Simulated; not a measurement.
Two G0W0 runs on CaHBr (layers cut from the bulk crystal).

The cell holds 12 atoms: 4 Br, 4 Ca and 4 H. Its edges and angles: a = 3.758 Å, b = 3.758 Å, c = 48.500 Å, α = 90.0°, β = 90.0°, γ = 90.0°. It derives from CaHBr. Regions: layer 1, 6 atoms (2 Br, 2 Ca and 2 H); layer 2, 6 atoms (2 Br, 2 Ca and 2 H). Vacuum lies along c.

```xyz
12
Lattice="3.7578 0.0000 0.0000 0.0000 3.7578 0.0000 0.0000 0.0000 48.5000" Properties=species:S:1:pos:R:3
Br    0.0000    1.8789   17.9248
Ca    1.8789    0.0000   19.2551
H     1.8789    1.8789   20.5185
H     0.0000    0.0000   20.5185
Ca    0.0000    1.8789   21.7852
Br    1.8789    0.0000   23.0401
Br    0.0000    1.8789   25.4599
Ca    1.8789    0.0000   26.7148
H     1.8789    1.8789   27.9815
H     0.0000    0.0000   27.9815
Ca    0.0000    1.8789   29.2449
Br    1.8789    0.0000   30.5752
```

The structure was relaxed with PBEsol-D3(BJ). The runs that relaxed it are not among those shown.

The first (start PBEsol, 6×6×1 mesh, 814 empty bands, screening to 65 eV, PAW set soft_1 files; 1 × NVIDIA H100 80GB HBM3 (shared by 6 runs) with 2 threads of AMD EPYC 7R13 (Zen 3), shared host) gave, on its mesh: starting gap 3.91 eV, G0W0 gap 6.59 eV, mean of 1 + 4πα/V (set by the cell height) 1.71, 75 s.

The second gave: starting gap 3.91 eV, G0W0 gap 6.51 eV, mean of 1 + 4πα/V (set by the cell height) 1.73, 40 s.

Question: What was changed in the input? Choose among start, files, mesh, bands and cutoff, frequency model or another key.

Changed: empty bands from 814 to 335 and screening cutoff (eV) from 65.0 to 36. The starting gap stayed, which rules out the functional and points to the GW step. Other changes could give like numbers; this is the one that was made.

Limits: not at the basis limit; coarse mesh for a sheet; no spin-orbit coupling.

[Paths, hosts, dates, memory and timing lines, banners, echoed tables and standing remarks are left out of the program output.]

[Logs are printed without paths, hosts, clocks, repeated set-up lines and the standing remarks that a program may print on its own settings, such as how far it seeks lower states.]

[Runs of the session that timed out or met a known fault of the program may be left out.]

[Cells called generated may have been cut or substituted from an entry of the Crystallography Open Database or the Materials Project.]

[Hosts, paths, dates, database ids (printed as entryN), source tags and the programs' standing remarks are cut or masked in the printed files.]
